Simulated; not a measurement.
**Charge state +1 of P_Sn in SnO2 (P4_2/mnm)**

Wanted: the geometry of P_Sn at charge +1 in SnO2 (P4_2/mnm), and the states that it brings. We take a cell of 72 host atoms with 1 Sn taken out and 1 P put in.

Program: an electronic-structure code. Level of theory: plane-wave PAW DFT, PBEsol; relaxation and single points of a defect supercell at fixed charge in a uniform background. Results are calculated unless marked as measured.

### 1. Starting point

The cell holds 72 atoms: 23 Sn, 48 O and 1 P. Its edges and angles: a = 9.537 Å, b = 9.538 Å, c = 9.634 Å, α = 90.0°, β = 90.0°, γ = 90.0°. It derives from SnO2 (space group P4_2/mnm). Nearest the centre at fractional (0.500, 0.500, 0.667): P68 at 0.00 Å, O18 at 2.07 Å, O69 at 2.07 Å, O28 at 2.07 Å, O47 at 2.07 Å, O34 at 2.07 Å, O53 at 2.07 Å, Sn62 at 3.21 Å. The cell carries charge +1.

As a file:

```xyz
72
Lattice="9.5366 0.0000 0.0000 0.0000 9.5379 0.0000 0.0000 0.0000 9.6341" Properties=species:S:1:pos:R:3 pbc="T T T"
Sn    2.3841    2.3845    1.6057
Sn    0.0000    0.0000    0.0000
O     1.4603    1.4609    0.0000
O     3.8444    0.9235    1.6057
O     0.9239    3.8454    1.6057
O     3.3080    3.3080    0.0000
Sn    2.3841    2.3845    4.8171
Sn    0.0000    0.0000    3.2114
O     1.4603    1.4609    3.2114
O     3.8444    0.9235    4.8171
O     0.9239    3.8454    4.8171
O     3.3080    3.3080    3.2114
Sn    2.3841    2.3845    8.0284
Sn    0.0000    0.0000    6.4228
O     1.4603    1.4609    6.4228
O     3.8444    0.9235    8.0284
O     0.9239    3.8454    8.0284
O     3.3080    3.3080    6.4228
Sn    2.3841    7.1534    1.6057
Sn    0.0000    4.7689    0.0000
O     1.4603    6.2299    0.0000
O     3.8444    5.6925    1.6057
O     0.9239    8.6143    1.6057
O     3.3080    8.0770    0.0000
Sn    2.3841    7.1534    4.8171
Sn    0.0000    4.7689    3.2114
O     1.4603    6.2299    3.2114
O     3.8444    5.6925    4.8171
O     0.9239    8.6143    4.8171
O     3.3080    8.0770    3.2114
Sn    2.3841    7.1534    8.0284
Sn    0.0000    4.7689    6.4228
O     1.4603    6.2299    6.4228
O     3.8444    5.6925    8.0284
O     0.9239    8.6143    8.0284
O     3.3080    8.0770    6.4228
Sn    7.1524    2.3845    1.6057
Sn    4.7683    0.0000    0.0000
O     6.2286    1.4609    0.0000
O     8.6127    0.9235    1.6057
O     5.6921    3.8454    1.6057
O     8.0763    3.3080    0.0000
Sn    7.1524    2.3845    4.8171
Sn    4.7683    0.0000    3.2114
O     6.2286    1.4609    3.2114
O     8.6127    0.9235    4.8171
O     5.6921    3.8454    4.8171
O     8.0763    3.3080    3.2114
Sn    7.1524    2.3845    8.0284
Sn    4.7683    0.0000    6.4228
O     6.2286    1.4609    6.4228
O     8.6127    0.9235    8.0284
O     5.6921    3.8454    8.0284
O     8.0763    3.3080    6.4228
Sn    7.1524    7.1534    1.6057
Sn    4.7683    4.7689    0.0000
O     6.2286    6.2299    0.0000
O     8.6127    5.6925    1.6057
O     5.6921    8.6143    1.6057
O     8.0763    8.0770    0.0000
Sn    7.1524    7.1534    4.8171
Sn    4.7683    4.7689    3.2114
O     6.2286    6.2299    3.2114
O     8.6127    5.6925    4.8171
O     5.6921    8.6143    4.8171
O     8.0763    8.0770    3.2114
Sn    7.1524    7.1534    8.0284
P     4.7683    4.7689    6.4228
O     6.2286    6.2299    6.4228
O     8.6127    5.6925    8.0284
O     5.6921    8.6143    8.0284
O     8.0763    8.0770    6.4228
```

Known beforehand: the electronic dielectric constant, (4.60, 4.60, 4.91), and the static one, (13.48, 13.48, 10.41), computed on the host (DFPT, PBEsol).

The cell's shortest repeat is 9.5 Å.

### 2. Relaxation, PBEsol

Random displacements of about 0.05 Å break the site symmetry at the start, so that the relaxation can reach a distorted minimum if there is one. Forces are taken at one point at (¼, ¼, ¼). The cell holds 1 electron fewer than the neutral one, with a uniform background that keeps it neutral on the whole.

qp1.relax/input.yaml

```yaml
crystal:
  lattice:
    - [4.76829321, 0.0, 0.0]
    - [0.0, 4.76893569, 0.0]
    - [0.0, 0.0, 3.21137958]
  atoms:
    - { symbol: Sn, position: [0.5, 0.5, 0.5] }
    - { symbol: Sn, position: [0.0, 0.0, 0.0] }
    - { symbol: O, position: [0.3062512, 0.30634092, 0.0] }
    - { symbol: O, position: [0.8062512, 0.19365908, 0.5] }
    - { symbol: O, position: [0.1937488, 0.80634092, 0.5] }
    - { symbol: O, position: [0.6937488, 0.69365908, 0.0] }
  supercell: [2, 2, 3]
  defects: [{ substitution: { at: 67, symbol: P } }]
total_charge: 1
basis:
  ecutwfc: 420
  xc_grid: 2
hamiltonian:
  xc: pbesol
  pseudopotentials: { kind: paw, paw: { folder: soft_1 }, xc_functional: pbe }
kpoints:
  mp_grid: { grid: [1, 1, 1], shift: [0.25, 0.25, 0.25] }
scf:
  occupations: { method: fixed }
  max_iter: 80
output:
  forces: true
  charged_corrections: { epsilon: [4.6, 4.6, 4.91], static_epsilon: [13.48, 13.48, 10.41] }
relax:
  f_tol: 0.02
  max_steps: 80
  random_displacement: { amplitude: 0.05, seed: 9400 }
checkpoint:
  write: "../qp1.relax.run"
  compress: false
  write_wavefunctions: true
  write_every: 100000
```

The run is started by

```sh
> dft run input.yaml --threads 4 --pin off --max-ram 7536MiB --backend cpu --events-out ev --progress --plain --runs-dir out
```

Numbers of over 12 decimals in the logs are rounded to 6 here.

Output:

```text
[... repeated set-up lines and file paths are left out, and long positions are rounded to six places ...]
Engine: dft, aarch64-unknown-linux-gnu
Pseudopotentials: kind: paw
Pseudopotential: Sn, paw, valence charge 14, recommended cutoff 420 eV (normal), soft_1/Sn.paw
Pseudopotential: O, paw, valence charge 6, recommended cutoff 420 eV (normal), soft_1/O.paw
Pseudopotential: P, paw, valence charge 5, recommended cutoff 420 eV (normal), soft_1/P.paw
Functional definition: PBEsol
  exchange = pbesol_x
  correlation = pbesol_c
Crystal: 72 atoms, lattice volume = 876.309 Å³
Basis set: ecut = 420 eV, 17113 PW (Γ), exchange–correlation on 128×128×144 points (8 copies of the dense FFT grid, shifted against one another)
Bands: 379, of which v1, the nominal top of the filled ones, is band 307 counted from 1 (306 counted from 0)
Symmetry: 1 space group operations
k-points: 1
Non-local potential: Sn, projectors of the file, l = 0: 2, l = 1: 2, l = 2: 2, l = 3: 1
Non-local potential: O, projectors of the file, l = 0: 2, l = 1: 2, l = 2: 1
Non-local potential: P, projectors of the file, l = 0: 2, l = 1: 2, l = 2: 1
PAW form: soft (Blöchl's): semilocal exchange-correlation on the pseudo side does not see the compensation charge
PAW frozen core: Sn, regenerated for the run's functional, and the local potential with it (the file was generated under x = pbe(κ = 0.804, μ = 0.219515), c = pbe(β = 0.066725))
PAW frozen core: O, regenerated for the run's functional, and the local potential with it (the file was generated under x = pbe(κ = 0.804, μ = 0.219515), c = pbe(β = 0.066725))
PAW frozen core: P, regenerated for the run's functional, and the local potential with it (the file was generated under x = pbe(κ = 0.804, μ = 0.219515), c = pbe(β = 0.066725))
PAW one-centre angular grid: Sn, 590 points (default); XC on 64 Gauss nodes
PAW one-centre angular grid: O, 110 points (default); XC on 64 Gauss nodes
PAW one-centre angular grid: P, 110 points (default); XC on 64 Gauss nodes
Initial density: superposition of atomic densities (chi_scale 0.1, normalization cell, long waves kept (reshape's long-wave potential 0.25 eV rms))
Initial wavefunctions: pseudopotential atomic-orbital guess
Functional: x = pbesol(κ = 0.804, μ = 0.123457), c = pbesol(β = 0.046)
SCF iter   1: F=—  HF=-164525.654318 eV  |F-HF|=—  |Δ(HF+E_count)|=         —  Δρ=7.50e-2  dr2=5.10e1  ethr=3.10e-3  ⟨swp⟩=4.0  Hψ=1223  notcnv=0  defer=70
preconditioner: auto → Resta (q_TF=auto, 2.571 Å⁻¹)  ε∞=3.5  [insulator: Δε(μ)=1.563 eV  Ē_g=19.652 eV  n_scr=250 (ndim 8)  ℏωp=31.1 eV  f_vac=0.000  ε∞_Penn≈3.5]
SCF iter   2: F=—  HF=-164514.483375 eV  |F-HF|=—  |Δ(HF+E_count)|=    1.12e1  Δρ=3.71e-2  dr2=6.88e0  ethr=3.10e-3  ⟨swp⟩=4.0  Hψ=723  notcnv=0  defer=67
SCF iter   3: F=—  HF=-164513.259670 eV  |F-HF|=—  |Δ(HF+E_count)|=    1.22e0  Δρ=1.30e-2  dr2=1.26e0  ethr=1.12e-3  ⟨swp⟩=3.0  Hψ=460  notcnv=0  defer=70
SCF iter   4: F=—  HF=-164513.123063 eV  |F-HF|=—  |Δ(HF+E_count)|=   1.37e-1  Δρ=5.37e-3  dr2=2.20e-1  ethr=2.05e-4  ⟨swp⟩=3.0  Hψ=497  notcnv=0  defer=70
SCF iter   5: F=—  HF=-164513.121814 eV  |F-HF|=—  |Δ(HF+E_count)|=   1.25e-3  Δρ=2.60e-3  dr2=5.15e-2  ethr=3.59e-5  ⟨swp⟩=4.0  Hψ=508  notcnv=0  defer=70
SCF iter   6: F=—  HF=-164513.119843 eV  |F-HF|=—  |Δ(HF+E_count)|=   1.97e-3  Δρ=8.16e-4  dr2=4.70e-3  ethr=8.40e-6  ⟨swp⟩=3.0  Hψ=498  notcnv=0  defer=70
SCF iter   7: F=—  HF=-164513.124130 eV  |F-HF|=—  |Δ(HF+E_count)|=   4.29e-3  Δρ=6.70e-4  dr2=3.60e-3  ethr=7.65e-7  ⟨swp⟩=2.0  Hψ=573  notcnv=0  defer=70
SCF iter   8: F=—  HF=-164513.124015 eV  |F-HF|=—  |Δ(HF+E_count)|=   1.14e-4  Δρ=1.13e-4  dr2=1.12e-4  ethr=5.86e-7  ⟨swp⟩=2.0  Hψ=505  notcnv=0  defer=70
SCF iter   9: F=—  HF=-164513.124050 eV  |F-HF|=—  |Δ(HF+E_count)|=   3.51e-5  Δρ=7.52e-5  dr2=4.39e-5  ethr=1.82e-8  ⟨swp⟩=3.0  Hψ=504  notcnv=0  defer=70
SCF iter  10: F=-164513.124051 eV  HF=-164513.124053 eV  |F-HF|=2.02e-6  |Δ(HF+E_count)|=   2.79e-6  Δρ=3.22e-5  dr2=7.77e-6  ethr=1.63e-9  ⟨swp⟩=3.0  Hψ=1314  notcnv=0
SCF 1 converged in 10 iterations: F = -164513.124051 eV  dr2 = 7.77e-6
  greatest PAW one-centre occupation: 0.997 electrons in one spin orbital (limit 2), on the Sn atom at site 19 (counted from 0), in its partial waves of l = 2
relax step   1: F+E_penalty+E_count = -164513.12405097 eV  Δ(F+E_penalty+E_count) = +0.000e0 eV  max|allowed force component| = 2.947e0 eV/Å  Δτ_max = 0.0000 Å  (10 SCF iters, dr2 threshold 1.00e-5 eV, accepted)
[... the SCF cycles and remarks between the steps are left out from here to the last step ...]
relax step   2: F+E_penalty+E_count = -164516.94788882 eV  Δ(F+E_penalty+E_count) = -3.824e0 eV  max|allowed force component| = 1.935e0 eV/Å  Δτ_max = 0.1787 Å  (7 SCF iters, dr2 threshold 1.00e-4 eV, accepted)
relax step   3: F+E_penalty+E_count = -164518.37824151 eV  Δ(F+E_penalty+E_count) = -1.430e0 eV  max|allowed force component| = 8.947e-1 eV/Å  Δτ_max = 0.1298 Å  (7 SCF iters, dr2 threshold 1.00e-4 eV, accepted)
relax step   4: F+E_penalty+E_count = -164518.57679164 eV  Δ(F+E_penalty+E_count) = -1.986e-1 eV  max|allowed force component| = 4.711e-1 eV/Å  Δτ_max = 0.0744 Å  (7 SCF iters, dr2 threshold 1.00e-4 eV, accepted)
relax step   5: F+E_penalty+E_count = -164518.61904030 eV  Δ(F+E_penalty+E_count) = -4.225e-2 eV  max|allowed force component| = 9.139e-2 eV/Å  Δτ_max = 0.0201 Å  (5 SCF iters, dr2 threshold 4.75e-5 eV, accepted)
relax step   6: F+E_penalty+E_count = -164518.62191027 eV  Δ(F+E_penalty+E_count) = -2.870e-3 eV  max|allowed force component| = 1.750e-2 eV/Å  Δτ_max = 0.0121 Å  (6 SCF iters, dr2 threshold 5.22e-7 eV, accepted)
iter 1 solved again at ethr=3.65e-11 eV; its pass at ethr=3.10e-3 eV (dr2=2.24e-7 eV) is discarded
SCF iter   1: F=—  HF=-164518.621735 eV  |F-HF|=—  |Δ(HF+E_count)|=         —  Δρ=5.64e-6  dr2=2.25e-7  ethr=3.65e-11  ⟨swp⟩=1.0  Hψ=944  notcnv=0  defer=70
SCF iter   2: F=—  HF=-164518.621910 eV  |F-HF|=—  |Δ(HF+E_count)|=   1.76e-4  Δρ=3.18e-6  dr2=7.65e-8  ethr=1.63e-11  ⟨swp⟩=3.0  Hψ=1319  notcnv=0
SCF iter   3: F=-164518.621910 eV  HF=-164518.621910 eV  |F-HF|=8.53e-9  |Δ(HF+E_count)|=   2.89e-8  Δρ=1.74e-6  dr2=2.57e-8  ethr=1.25e-11  ⟨swp⟩=2.0  Hψ=1181  notcnv=0
SCF 7 converged in 3 iterations: F = -164518.621910 eV  dr2 = 2.57e-8
relax step   7: F+E_penalty+E_count = -164518.62191033 eV  Δ(F+E_penalty+E_count) = -5.902e-8 eV  max|allowed force component| = 1.759e-2 eV/Å  Δτ_max = 0.0000 Å  (3 SCF iters, accepted)
NSCF: frozen V_eff on 1 k-points
the band table was solved once a step of the walk had ended and its energy, with any forces and stress, was formed, with the checks that follow a solve (1621 applications of the Hamiltonian). They found nothing against the state; [...]
SCF converged after 3 iterations
Free energy (F): -164518.621910 eV
Harris-Foulkes:  -164518.621910 eV  (|F-HF|=8.53e-9)
Internal energy: -164518.621910 eV  (E = F + TS)
E sigma→0 (E₀):  -164518.621910 eV
Fermi energy:    8.918269 eV
--- Per-component energies (eV) ---
  E_band       = -1643.938619
  E_kinetic    = 12047.875645
  E_local      = -37689.675315  (includes V_loc(G=0)·N_el)
  E_nonlocal   = 5942.815192
  E_hartree    = 16971.984385
  E_xc         = -6295.372311
  E_vxc        = -6224.995757  (∫ρ·V_xc dr)
  E_paw        = -106985.398962  (= ΣΔE_a)
  E_vpaw       = -9663.970427  (= ΣTr[D̂ρ^β])
  E_aug_tail   = 0.045654  (compensation charges beyond the density's cutoff)
  E_ewald      = -48519.187425
  E_core_change = 8.291226  (= ΣΔE_core)
  E_smearing   = -0.000000  (= −TS)
  E_closure    = -0.000000  (closes the sum)
  E_deformation_potential = 17.292317  (in the stress; not in F)
  Σ components = -164518.621910   (vs F -164518.621910, Δ=0.00e0)
--- Forces (eV/Å), atoms counted from 1 ---
  atom   1  Sn    -0.00367134    -0.00253101     0.00117556
  atom   2  Sn    -0.00031682    -0.00024765     0.00119458
  [... 15 atoms left out ...]
  atom  18  O      0.01422438     0.01573785     0.00027241
  [... 9 atoms left out ...]
  atom  28  O     -0.00257619     0.00368823    -0.00998907
  [... 5 atoms left out ...]
  atom  34  O     -0.00285978     0.00237711     0.00813904
  [... 12 atoms left out ...]
  atom  47  O      0.00417382    -0.00243347    -0.00892358
  [... 3 atoms left out ...]
  atom  51  O     -0.00429464     0.00313539    -0.00060962
  [... 1 atom left out ...]
  atom  53  O      0.00233381    -0.00340512     0.00943906
  [... 2 atoms left out ...]
  atom  56  Sn     0.00029386    -0.00004420     0.00897960
  [... 5 atoms left out ...]
  atom  62  Sn    -0.00019027    -0.00024739    -0.00867588
  [... 5 atoms left out ...]
  atom  68  P      0.00015327    -0.00069708     0.00130247
  atom  69  O     -0.01758612    -0.01691812    -0.00284459
  [... 3 atoms left out ...]
  max |Σ_I F_I| component: 1.77e-5 eV/Å
--- Charged-cell corrections in eV (Makov–Payne, q = +1.000 e, ε = [13.480, 13.480, 10.410]) ---
  F (periodic)     = -164518.621910  (uncorrected; the corrections below are reported, never added to it)
  E_corr1          = +0.171457  (monopole, q²α_M/2ε̄L, of the cell on which ε is isotropic)
  F Makov-Payne    = -164518.450453  (F + E_corr1; no measured alignment; for a localised charge, not one spread in a band: unchecked)
  no potential alignment in this run, which stands beside a crystal: run the host's input off dft write-host-input, and read the two finished runs by dft place-levels (neither reads a slab, a wire or a sheet, whose cell leaves a vacuum)
--- Band table (eV) ---
  k-point 0: bands = ["-12.0557", "-11.9743", "-11.9643", "-11.9641", [... 371 left out ...] "19.5559", "19.5645", "19.6351", "19.6681"]
--- Relaxed structure (7 steps of the walk, 7 accepted, 0 SCFs on fresh bases) ---
  F+E_penalty+E_count = -164518.62191033 eV   max|allowed force component| = 1.759e-2 eV/Å
  atoms:
    - { symbol: Sn, position: [0.249000, 0.249038, 0.166876] }
    - { symbol: Sn, position: [0.000221, 0.000261, -0.000706] }
    [... 15 atoms left out ...]
    - { symbol: O, position: [0.365457, 0.365455, 0.666826] }
    [... 9 atoms left out ...]
    - { symbol: O, position: [0.413227, 0.587446, 0.529464] }
    [... 5 atoms left out ...]
    - { symbol: O, position: [0.412999, 0.587228, 0.804307] }
    [... 12 atoms left out ...]
    - { symbol: O, position: [0.587433, 0.413294, 0.529441] }
    [... 3 atoms left out ...]
    - { symbol: O, position: [0.656000, 0.149505, 0.666884] }
    [... 1 atom left out ...]
    - { symbol: O, position: [0.587229, 0.413083, 0.804292] }
    [... 2 atoms left out ...]
    - { symbol: Sn, position: [0.500221, 0.500262, -0.005986] }
    [... 5 atoms left out ...]
    - { symbol: Sn, position: [0.500212, 0.500254, 0.339722] }
    [... 5 atoms left out ...]
    - { symbol: P, position: [0.500220, 0.500264, 0.666872] }
    - { symbol: O, position: [0.635023, 0.635069, 0.666935] }
    [... 3 atoms left out ...]
```

Wall time 100 s (4 threads of Arm Neoverse V2, shared host); peak memory 2 GiB; 6.3 min of CPU time.

Step by step:

| step | energy less that of the first step (eV) | largest force component (eV/Å) |
| --- | --- | --- |
| 1 | 0.0000 | 2.9469 |
| 2 | -3.8238 | 1.9348 |
| 3 | -5.2542 | 0.8947 |
| 4 | -5.4527 | 0.4711 |
| 5 | -5.4950 | 0.0914 |
| 6 | -5.4979 | 0.0175 |
| 7 | -5.4979 | 0.0176 |

The atoms that moved most (Å, from the sites as typed, ahead of the random displacement, the mean shift of all atoms taken out):

| atom | dx | dy | dz | length |
| --- | --- | --- | --- | --- |
| O28 | 0.094 | -0.092 | 0.282 | 0.311 |
| O53 | -0.094 | 0.092 | -0.282 | 0.311 |
| O47 | -0.092 | 0.094 | 0.282 | 0.311 |
| O34 | 0.092 | -0.094 | -0.282 | 0.311 |
| O18 | 0.175 | 0.175 | 0.000 | 0.248 |
| O69 | -0.175 | -0.175 | 0.001 | 0.247 |
| O15 | 0.061 | 0.061 | 0.000 | 0.086 |
| O72 | -0.061 | -0.060 | 0.000 | 0.086 |

The largest force component ends at 0.0176 eV/Å, within the tolerance of 0.02 eV/Å. The energy fell by 5.50 eV, counted from the randomly displaced start.

Neighbours of P68 at the end:

| atom | distance (Å) |
| --- | --- |
| O28 | 1.770 |
| O53 | 1.770 |
| O47 | 1.770 |
| O34 | 1.770 |
| O18 | 1.818 |
| O69 | 1.818 |
| Sn56 | 3.152 |
| Sn62 | 3.152 |

[end of part 1 of 2]

[Logs are printed without paths, hosts, clocks, repeated set-up lines and the standing remarks that a program may print on its own settings, such as how far it seeks lower states.]

[Hosts, paths, dates, database ids (printed as entryN), source tags and the programs' standing remarks are cut or masked in the printed files.]

[A defect's name tells the site on which it was built; relaxed atoms can leave that site.]

[For some hosts the program warned that the k-mesh of the response run may be too coarse for force constants and the static dielectric constant; such warnings are not shown here.]
